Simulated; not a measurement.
**Charge state −1 of K_Zn in ZnS (F-43m)**

Wanted: the geometry of K_Zn at charge −1 in ZnS (F-43m), and the states that it brings. We take a cell of 54 host atoms with 1 Zn taken out and 1 K put in.

Method: plane-wave PAW DFT, r2SCAN; relaxation and single points of a defect supercell at fixed charge in a uniform background.

### 1. Starting point

The cell holds 54 atoms: 26 Zn, 27 S and 1 K. Its edges and angles: a = 11.435 Å, b = 11.435 Å, c = 11.435 Å, α = 60.0°, β = 60.0°, γ = 60.0°. It derives from ZnS (space group F-43m). Nearest the centre at fractional (0.667, 0.333, 0.667): K47 at 0.00 Å, S22 at 2.33 Å, S40 at 2.33 Å, S24 at 2.33 Å, S28 at 2.33 Å, Zn11 at 3.81 Å, Zn51 at 3.81 Å, Zn43 at 3.81 Å. The cell carries charge −1.

The host's dielectric constants go in as inputs: 6.09 for the electrons alone, 9.21 with the ions, computed on the host (DFPT, PBEsol, on the r2SCAN cell), and a cell off the functional's own equilibrium shifts the ionic part.

The cell's shortest repeat is 11.4 Å.

### 2. Relaxing the atoms, r2SCAN

Random displacements of about 0.05 Å break the site symmetry at the start, so that the relaxation can reach a distorted minimum if there is one. Forces are taken at one point at (¼, ¼, ¼). The cell holds 1 electron more than the neutral one, with a uniform background that keeps it neutral on the whole.

The input, qm1.relax/input.yaml:

```yaml
crystal:
  lattice:
    - [0.0, 8.08548368, 8.08548368]
    - [8.08548368, 0.0, 8.08548368]
    - [8.08548368, 8.08548368, 0.0]
  atoms:
    - { symbol: Zn, position: [0.0, 0.0, 0.0] }
    - { symbol: S, position: [0.25, 0.25, 0.25] }
    - { symbol: Zn, position: [0.0, 0.0, 0.33333333] }
    - { symbol: S, position: [0.25, 0.25, 0.58333333] }
    - { symbol: Zn, position: [0.0, 0.0, 0.66666667] }
    - { symbol: S, position: [0.25, 0.25, 0.91666667] }
    - { symbol: Zn, position: [0.0, 0.33333333, 0.0] }
    - { symbol: S, position: [0.25, 0.58333333, 0.25] }
    - { symbol: Zn, position: [0.0, 0.33333333, 0.33333333] }
    - { symbol: S, position: [0.25, 0.58333333, 0.58333333] }
    - { symbol: Zn, position: [0.0, 0.33333333, 0.66666667] }
    - { symbol: S, position: [0.25, 0.58333333, 0.91666667] }
    - { symbol: Zn, position: [0.0, 0.66666667, 0.0] }
    - { symbol: S, position: [0.25, 0.91666667, 0.25] }
    - { symbol: Zn, position: [0.0, 0.66666667, 0.33333333] }
    - { symbol: S, position: [0.25, 0.91666667, 0.58333333] }
    - { symbol: Zn, position: [0.0, 0.66666667, 0.66666667] }
    - { symbol: S, position: [0.25, 0.91666667, 0.91666667] }
    - { symbol: Zn, position: [0.33333333, 0.0, 0.0] }
    - { symbol: S, position: [0.58333333, 0.25, 0.25] }
    - { symbol: Zn, position: [0.33333333, 0.0, 0.33333333] }
    - { symbol: S, position: [0.58333333, 0.25, 0.58333333] }
    - { symbol: Zn, position: [0.33333333, 0.0, 0.66666667] }
    - { symbol: S, position: [0.58333333, 0.25, 0.91666667] }
    - { symbol: Zn, position: [0.33333333, 0.33333333, 0.0] }
    - { symbol: S, position: [0.58333333, 0.58333333, 0.25] }
    - { symbol: Zn, position: [0.33333333, 0.33333333, 0.33333333] }
    - { symbol: S, position: [0.58333333, 0.58333333, 0.58333333] }
    - { symbol: Zn, position: [0.33333333, 0.33333333, 0.66666667] }
    - { symbol: S, position: [0.58333333, 0.58333333, 0.91666667] }
    - { symbol: Zn, position: [0.33333333, 0.66666667, 0.0] }
    - { symbol: S, position: [0.58333333, 0.91666667, 0.25] }
    - { symbol: Zn, position: [0.33333333, 0.66666667, 0.33333333] }
    - { symbol: S, position: [0.58333333, 0.91666667, 0.58333333] }
    - { symbol: Zn, position: [0.33333333, 0.66666667, 0.66666667] }
    - { symbol: S, position: [0.58333333, 0.91666667, 0.91666667] }
    - { symbol: Zn, position: [0.66666667, 0.0, 0.0] }
    - { symbol: S, position: [0.91666667, 0.25, 0.25] }
    - { symbol: Zn, position: [0.66666667, 0.0, 0.33333333] }
    - { symbol: S, position: [0.91666667, 0.25, 0.58333333] }
    - { symbol: Zn, position: [0.66666667, 0.0, 0.66666667] }
    - { symbol: S, position: [0.91666667, 0.25, 0.91666667] }
    - { symbol: Zn, position: [0.66666667, 0.33333333, 0.0] }
    - { symbol: S, position: [0.91666667, 0.58333333, 0.25] }
    - { symbol: Zn, position: [0.66666667, 0.33333333, 0.33333333] }
    - { symbol: S, position: [0.91666667, 0.58333333, 0.58333333] }
    - { symbol: K, position: [0.66666667, 0.33333333, 0.66666667] }
    - { symbol: S, position: [0.91666667, 0.58333333, 0.91666667] }
    - { symbol: Zn, position: [0.66666667, 0.66666667, 0.0] }
    - { symbol: S, position: [0.91666667, 0.91666667, 0.25] }
    - { symbol: Zn, position: [0.66666667, 0.66666667, 0.33333333] }
    - { symbol: S, position: [0.91666667, 0.91666667, 0.58333333] }
    - { symbol: Zn, position: [0.66666667, 0.66666667, 0.66666667] }
    - { symbol: S, position: [0.91666667, 0.91666667, 0.91666667] }
  host:
    repeats: [3, 3, 3]
    atoms:
      - { symbol: Zn, position: [0.0, 0.0, 0.0] }
      - { symbol: S, position: [0.75, 0.75, 0.75] }
total_charge: -1
basis:
  ecutwfc: 500
  xc_grid: 2
hamiltonian:
  xc: r2scan
  pseudopotentials: { kind: paw, paw: { folder: soft_1 } }
kpoints:
  mp_grid: { grid: [1, 1, 1], shift: [0.25, 0.25, 0.25] }
scf:
  occupations: { method: fixed }
  max_iter: 80
output:
  forces: true
  charged_corrections:
    epsilon: 6.09
    static_epsilon: 9.21
    defect_position: [0.666667, 0.333333, 0.666667]
relax:
  f_tol: 0.02
  max_steps: 80
  random_displacement: { amplitude: 0.05, seed: 3007 }
checkpoint:
  write: "../qm1.relax.run"
  compress: false
  write_wavefunctions: true
  write_every: 100000
```

Launch:

```console
dft run input.yaml --threads 4 --pin off --max-ram 15073MiB --backend cpu --events-out ev --progress --plain --runs-dir out
```

Numbers of over 12 decimals in the logs are rounded to 6 here.

The log of the run:

```text
[... repeated set-up lines and file paths are left out, and long positions are rounded to six places ...]
Engine: dft, aarch64-unknown-linux-gnu
Pseudopotentials: kind: paw
Pseudopotential: Zn, paw, valence charge 12, recommended cutoff 500 eV (meta_gga), soft_1/Zn.paw
Pseudopotential: S, paw, valence charge 6, recommended cutoff 500 eV (meta_gga), soft_1/S.paw
Pseudopotential: K, paw, valence charge 9, recommended cutoff 500 eV (meta_gga), soft_1/K.paw
Functional definition: r2SCAN
  parameter k0 = 0.174
  parameter k1 = 0.065
  parameter a1 = 4.9479
  exchange = r2scan_x(k0 = k0, k1 = k1, a1 = a1)
  correlation = r2scan_c
Crystal: 54 atoms, lattice volume = 1057.178 Å³
Basis set: ecut = 500 eV, 26813 PW (Γ), exchange–correlation on 180×180×180 points (8 copies of the dense FFT grid, shifted against one another)
Bands: 296, of which v1, the nominal top of the filled ones, is band 242 counted from 1 (241 counted from 0)
Symmetry: 1 space group operations
k-points: 1
Non-local potential: Zn, projectors of the file, l = 0: 2, l = 1: 2, l = 2: 3, l = 3: 1
Non-local potential: S, projectors of the file, l = 0: 2, l = 1: 2, l = 2: 1
Non-local potential: K, projectors of the file, l = 0: 3, l = 1: 2, l = 2: 2
PAW form: soft (Blöchl's): semilocal exchange-correlation on the pseudo side does not see the compensation charge
PAW frozen core: Zn, regenerated for the run's functional (the file was generated under x = pbe(κ = 0.804, μ = 0.219515), c = pbe(β = 0.066725))
PAW frozen core: S, regenerated for the run's functional (the file was generated under x = pbe(κ = 0.804, μ = 0.219515), c = pbe(β = 0.066725))
PAW frozen core: K, regenerated for the run's functional (the file was generated under x = pbe(κ = 0.804, μ = 0.219515), c = pbe(β = 0.066725))
PAW one-centre angular grid: Zn, 590 points (default); XC on 160 Gauss nodes
PAW one-centre angular grid: S, 302 points (default); XC on 160 Gauss nodes
PAW one-centre angular grid: K, 302 points (default); XC on 160 Gauss nodes
Initial density: superposition of atomic densities (chi_scale 0.1, normalization cell, long waves kept (reshape's long-wave potential 0.09 eV rms))
Initial wavefunctions: pseudopotential atomic-orbital guess
Functional: x = r2scan, c = r2scan; τ floored in thin density (d = 2e-4 eV/Å³)
SCF iter   1: F=—  HF=-112509.118519 eV  |F-HF|=—  |Δ(HF+E_count)|=         —  Δρ=4.70e-2  dr2=2.48e1  dr2_τ=7.13e-1  ethr=3.10e-3  ⟨swp⟩=5.0  Hψ=1084  notcnv=0  defer=52
preconditioner: auto → Resta (q_TF=auto, 2.395 Å⁻¹)  ε∞=5.5  [insulator: Δε(μ)=3.179 eV  Ē_g=11.765 eV  n_scr=258 (ndim 8)  ℏωp=25.1 eV  f_vac=0.000  ε∞_Penn≈5.5]
SCF iter   2: F=—  HF=-112505.972369 eV  |F-HF|=—  |Δ(HF+E_count)|=    3.15e0  Δρ=2.00e-2  dr2=6.43e0  dr2_τ=6.26e-2  ethr=3.10e-3  ⟨swp⟩=3.0  Hψ=577  notcnv=0  defer=51
SCF iter   3: F=—  HF=-112505.694389 eV  |F-HF|=—  |Δ(HF+E_count)|=   2.78e-1  Δρ=1.41e-2  dr2=1.38e0  dr2_τ=2.00e-2  ethr=1.33e-3  ⟨swp⟩=3.0  Hψ=508  notcnv=0  defer=52
SCF iter   4: F=—  HF=-112505.244739 eV  |F-HF|=—  |Δ(HF+E_count)|=   4.50e-1  Δρ=3.82e-3  dr2=1.69e-1  dr2_τ=3.12e-3  ethr=2.86e-4  ⟨swp⟩=3.0  Hψ=551  notcnv=0  defer=51
SCF iter   5: F=—  HF=-112505.247991 eV  |F-HF|=—  |Δ(HF+E_count)|=   3.25e-3  Δρ=6.53e-4  dr2=9.88e-3  dr2_τ=2.16e-4  ethr=3.49e-5  ⟨swp⟩=3.0  Hψ=495  notcnv=0  defer=52
SCF iter   6: F=—  HF=-112505.249507 eV  |F-HF|=—  |Δ(HF+E_count)|=   1.52e-3  Δρ=4.16e-4  dr2=1.54e-3  dr2_τ=5.10e-5  ethr=2.04e-6  ⟨swp⟩=2.0  Hψ=540  notcnv=0  defer=52
SCF iter   7: F=—  HF=-112505.249482 eV  |F-HF|=—  |Δ(HF+E_count)|=   2.51e-5  Δρ=3.01e-4  dr2=6.02e-4  dr2_τ=6.65e-6  ethr=3.19e-7  ⟨swp⟩=2.0  Hψ=466  notcnv=0  defer=52
SCF iter   8: F=—  HF=-112505.249257 eV  |F-HF|=—  |Δ(HF+E_count)|=   2.25e-4  Δρ=5.62e-5  dr2=4.92e-5  dr2_τ=1.74e-6  ethr=1.24e-7  ⟨swp⟩=2.0  Hψ=462  notcnv=0  defer=52
SCF iter   9: F=-112505.249267 eV  HF=-112505.249266 eV  |F-HF|=9.79e-7  |Δ(HF+E_count)|=   9.32e-6  Δρ=1.78e-5  dr2=4.54e-6  dr2_τ=1.39e-7  ethr=2.07e-9  ⟨swp⟩=5.0  Hψ=1098  notcnv=0
SCF 1 converged in 9 iterations: F = -112505.249267 eV  dr2 = 4.54e-6
  greatest PAW one-centre occupation: 0.992 electrons in one spin orbital (limit 2), on the K atom at site 46 (counted from 0), in its partial waves of l = 0
relax step   1: F+E_penalty+E_count = -112505.24926711 eV  Δ(F+E_penalty+E_count) = +0.000e0 eV  max|allowed force component| = 3.299e0 eV/Å  Δτ_max = 0.0000 Å  (9 SCF iters, dr2 threshold 1.00e-5 eV, accepted)
[... the SCF cycles and remarks between the steps are left out from here to the last step ...]
relax step   2: F+E_penalty+E_count = -112508.06339504 eV  Δ(F+E_penalty+E_count) = -2.814e0 eV  max|allowed force component| = 1.404e0 eV/Å  Δτ_max = 0.1974 Å  (6 SCF iters, dr2 threshold 1.00e-4 eV, accepted)
relax step   3: F+E_penalty+E_count = -112509.02786329 eV  Δ(F+E_penalty+E_count) = -9.645e-1 eV  max|allowed force component| = 1.487e-1 eV/Å  Δτ_max = 0.1954 Å  (6 SCF iters, dr2 threshold 1.00e-4 eV, accepted)
relax step   4: F+E_penalty+E_count = -112509.04565738 eV  Δ(F+E_penalty+E_count) = -1.779e-2 eV  max|allowed force component| = 4.013e-2 eV/Å  Δτ_max = 0.0249 Å  (6 SCF iters, dr2 threshold 1.38e-6 eV, accepted)
relax step   5: F+E_penalty+E_count = -112509.01886145 eV  Δ(F+E_penalty+E_count) = +2.680e-2 eV  max|allowed force component| = 1.552e-1 eV/Å  Δτ_max = 0.0731 Å  (8 SCF iters, rejected (line search))
SCF iter   1: F=—  HF=-112508.975731 eV  |F-HF|=—  |Δ(HF+E_count)|=         —  Δρ=1.79e-3  dr2=2.48e-2  dr2_τ=2.08e-1  ethr=5.00e-5  ⟨swp⟩=6.0  Hψ=760  notcnv=0  defer=52
SCF iter   2: F=—  HF=-112509.047826 eV  |F-HF|=—  |Δ(HF+E_count)|=   7.21e-2  Δρ=9.66e-4  dr2=6.19e-3  dr2_τ=2.29e-4  ethr=5.12e-6  ⟨swp⟩=3.0  Hψ=569  notcnv=0  defer=52
SCF iter   3: F=—  HF=-112509.048040 eV  |F-HF|=—  |Δ(HF+E_count)|=   2.14e-4  Δρ=2.65e-4  dr2=5.99e-4  dr2_τ=3.68e-5  ethr=1.28e-6  ⟨swp⟩=2.0  Hψ=495  notcnv=0  defer=52
SCF iter   4: F=—  HF=-112509.048268 eV  |F-HF|=—  |Δ(HF+E_count)|=   2.28e-4  Δρ=1.43e-4  dr2=1.46e-4  dr2_τ=3.22e-6  ethr=1.24e-7  ⟨swp⟩=2.0  Hψ=493  notcnv=0  defer=52
SCF iter   5: F=—  HF=-112509.048236 eV  |F-HF|=—  |Δ(HF+E_count)|=   3.23e-5  Δρ=5.20e-5  dr2=3.09e-5  dr2_τ=9.77e-7  ethr=3.01e-8  ⟨swp⟩=2.0  Hψ=462  notcnv=0  defer=45
SCF iter   6: F=—  HF=-112509.048910 eV  |F-HF|=—  |Δ(HF+E_count)|=   6.75e-4  Δρ=1.62e-5  dr2=3.73e-6  dr2_τ=8.16e-8  ethr=6.38e-9  ⟨swp⟩=2.0  Hψ=493  notcnv=0  defer=45
SCF iter   7: F=—  HF=-112509.048912 eV  |F-HF|=—  |Δ(HF+E_count)|=   1.51e-6  Δρ=4.95e-6  dr2=2.73e-7  dr2_τ=5.85e-9  ethr=7.70e-10  ⟨swp⟩=2.0  Hψ=493  notcnv=0  defer=45
SCF iter   8: F=—  HF=-112509.048912 eV  |F-HF|=—  |Δ(HF+E_count)|=   1.04e-7  Δρ=4.92e-6  dr2=1.39e-7  dr2_τ=1.43e-9  ethr=2.07e-11  ⟨swp⟩=5.0  Hψ=1236  notcnv=0
SCF iter   9: F=-112509.048912 eV  HF=-112509.048912 eV  |F-HF|=8.00e-10  |Δ(HF+E_count)|=   7.35e-8  Δρ=9.33e-7  dr2=9.41e-9  dr2_τ=1.49e-10  ethr=2.07e-11  ⟨swp⟩=5.0  Hψ=1111  notcnv=0
SCF 6 converged in 9 iterations: F = -112509.048912 eV  dr2 = 9.41e-9
relax step   6: F+E_penalty+E_count = -112509.04891197 eV  Δ(F+E_penalty+E_count) = -3.255e-3 eV  max|allowed force component| = 1.886e-2 eV/Å  Δτ_max = 0.0146 Å  (9 SCF iters, accepted)
NSCF: frozen V_eff on 1 k-points
the band table was solved once a step of the walk had ended and its energy, with any forces and stress, was formed, with the checks that follow a solve (1322 applications of the Hamiltonian). They found nothing against the state; [...]
iter 1 solved again at ethr=1.93e-12 eV; its pass at ethr=3.10e-3 eV (dr2=9.33e-9 eV) is discarded
SCF iter   1: F=—  HF=-112509.048912 eV  |F-HF|=—  |Δ(HF+E_count)|=         —  Δρ=9.34e-7  dr2=9.42e-9  dr2_τ=1.49e-10  ethr=1.93e-12  ⟨swp⟩=2.0  Hψ=1060  notcnv=0
SCF iter   2: F=-112509.048912 eV  HF=-112509.048912 eV  |F-HF|=9.60e-10  |Δ(HF+E_count)|=   1.60e-9  Δρ=4.67e-7  dr2=3.63e-9  dr2_τ=4.42e-11  ethr=1.93e-12  ⟨swp⟩=3.0  Hψ=739  notcnv=0
SCF 7 converged in 2 iterations: F = -112509.048912 eV  dr2 = 3.63e-9
NSCF: frozen V_eff on 1 k-points
the band table was solved once a step of the walk had ended and its energy, with any forces and stress, was formed, with the checks that follow a solve (907 applications of the Hamiltonian). They found nothing against the state; [...]
SCF converged after 2 iterations
Free energy (F): -112509.048912 eV
Harris-Foulkes:  -112509.048912 eV  (|F-HF|=9.60e-10)
Internal energy: -112509.048912 eV  (E = F + TS)
E sigma→0 (E₀):  -112509.048912 eV
Fermi energy:    5.932192 eV
--- Per-component energies (eV) ---
  E_band       = -97.641926
  E_kinetic    = 6951.658537
  E_local      = -60013.820911  (includes V_loc(G=0)·N_el)
  E_nonlocal   = 22432.669701
  E_hartree    = 22971.071852
  E_xc         = -4240.462437
  E_vxc        = -3955.444196  (∫ρ·V_xc dr)
  E_paw        = -67276.298939  (= ΣΔE_a)
  E_vpaw       = -11648.455527  (= ΣTr[D̂ρ^β])
  E_aug_tail   = 0.001794  (compensation charges beyond the density's cutoff)
  E_vtau       = 193.604082  (kinetic-family band-sum trace: ∫τ·v_τ [+ j·A + Jᵃ·Aᵃ] dr)
  E_ewald      = -33325.960584
  E_core_change = -7.907925  (= ΣΔE_core)
  E_smearing   = -0.000000  (= −TS)
  E_closure    = 0.000000  (closes the sum)
  E_deformation_potential = -12.069914  (in the stress; not in F)
  Σ components = -112509.048912   (vs F -112509.048912, Δ=0.00e0)
--- Forces (eV/Å), atoms counted from 1 ---
  atom   1  Zn     0.00274078     0.00126150    -0.00756766
  atom   2  S     -0.01045984     0.00437387     0.01359148
  [... 8 atoms left out ...]
  atom  11  Zn     0.00428537     0.00239831    -0.00115523
  [... 10 atoms left out ...]
  atom  22  S      0.01201655     0.00184699     0.00871219
  [... 1 atom left out ...]
  atom  24  S      0.00079683    -0.01120230     0.01317225
  atom  25  Zn     0.00416430     0.01885478    -0.00216341
  [... 2 atoms left out ...]
  atom  28  S     -0.00548499     0.01554361    -0.00003919
  [... 6 atoms left out ...]
  atom  35  Zn     0.00304506    -0.00204685    -0.00836547
  [... 4 atoms left out ...]
  atom  40  S      0.00329898    -0.00102353     0.00168200
  [... 2 atoms left out ...]
  atom  43  Zn     0.00344315     0.00383472    -0.00505957
  [... 3 atoms left out ...]
  atom  47  K      0.01775527     0.00456541     0.00816426
  [... 5 atoms left out ...]
  atom  53  Zn     0.00890700    -0.00324342    -0.01303234
  [... 1 atom left out ...]
  max |Σ_I F_I| component: 2.58e-3 eV/Å
--- Charged-cell corrections in eV (Makov–Payne, q = -1.000 e, ε = 9.210) ---
  F (periodic)     = -112509.048912  (uncorrected; the corrections below are reported, never added to it)
  E_corr1          = +0.221642  (monopole, q²α_M/2εL)
  F Makov-Payne    = -112508.827270  (F + E_corr1; no measured alignment; for a localised charge, not one spread in a band: unchecked)
  no potential alignment in this run, which stands beside a crystal: run the host's input off dft write-host-input, and read the two finished runs by dft place-levels (neither reads a slab, a wire or a sheet, whose cell leaves a vacuum)
--- Band table (eV) ---
  k-point 0: bands = ["-23.3453", "-8.0716", "-7.6925", "-7.5083", [... 288 left out ...] "12.9132", "12.9182", "12.9972", "12.9990"]
--- Relaxed structure (6 steps of the walk, 5 accepted, 0 SCFs on fresh bases) ---
  F+E_penalty+E_count = -112509.04891197 eV   max|allowed force component| = 1.886e-2 eV/Å
  atoms:
    - { symbol: Zn, position: [-0.000670, -0.000463, -0.001235] }
    - { symbol: S, position: [0.248747, 0.250108, 0.250307] }
    [... 8 atoms left out ...]
    - { symbol: Zn, position: [0.003215, 0.331864, 0.664969] }
    [... 10 atoms left out ...]
    - { symbol: S, position: [0.568488, 0.234688, 0.568007] }
    [... 1 atom left out ...]
    - { symbol: S, position: [0.566989, 0.233334, 0.963535] }
    - { symbol: Zn, position: [0.329111, 0.332234, 0.003702] }
    [... 2 atoms left out ...]
    - { symbol: S, position: [0.569465, 0.623473, 0.568698] }
    [... 6 atoms left out ...]
    - { symbol: Zn, position: [0.330732, 0.670055, 0.664841] }
    [... 4 atoms left out ...]
    - { symbol: S, position: [0.956430, 0.235936, 0.569091] }
    [... 2 atoms left out ...]
    - { symbol: Zn, position: [0.665893, 0.331916, 0.003531] }
    [... 3 atoms left out ...]
    - { symbol: K, position: [0.663707, 0.330595, 0.671350] }
    [... 5 atoms left out ...]
    - { symbol: Zn, position: [0.666090, 0.669492, 0.664620] }
    [... 1 atom left out ...]
```

Run time: 3.2 min. Hardware: 4 threads of Arm Neoverse V1, shared host; peak memory 2.9 GiB; 12 min of CPU time.

Relaxation path:

```
step  energy less that of the first step (eV)  largest force component (eV/Å)
   1                                   0.0000                          3.2992
   2                                  -2.8141                          1.4040
   3                                  -3.7786                          0.1487
   4                                  -3.7964                          0.0401
   5                                  -3.7696                          0.1552
   6                                  -3.7996                          0.0189
```

Relaxation step 5 was tried and not accepted.

The atoms that moved most (Å, from the sites as typed, ahead of the random displacement, the mean shift of all atoms taken out):

```csv
atom,dx,dy,dz,length
S24,0.253,0.253,-0.259,0.441
S22,-0.239,-0.238,-0.236,0.412
S28,0.215,-0.225,0.221,0.381
S40,-0.220,0.212,0.216,0.374
K47,0.025,0.020,-0.038,0.049
Zn25,0.030,0.002,-0.035,0.046
Zn37,0.004,0.029,-0.034,0.045
Zn35,0.022,-0.030,0.014,0.040
```

The largest force component ends at 0.0189 eV/Å, within the tolerance of 0.02 eV/Å. The energy fell by 3.80 eV, counted from the randomly displaced start.

Neighbours of K47 at the end:

```csv
atom,distance (Å)
S24,2.728
S40,2.733
S28,2.735
S22,2.750
Zn25,3.813
Zn37,3.816
Zn43,3.819
Zn29,3.834
Zn41,3.838
Zn35,3.845
Zn5,3.849
Zn53,3.851
Zn11,3.853
Zn45,3.874
Zn51,3.884
Zn9,3.888
```

(Part 1 of 2 ends here.)

[Logs are printed without paths, hosts, clocks, repeated set-up lines and the standing remarks that a program may print on its own settings, such as how far it seeks lower states.]

[Hosts, paths, dates, database ids (printed as entryN), source tags and the programs' standing remarks are cut or masked in the printed files.]

[A defect's name tells the site on which it was built; relaxed atoms can leave that site.]

[For some hosts the program warned that the k-mesh of the response run may be too coarse for force constants and the static dielectric constant; such warnings are not shown here.]
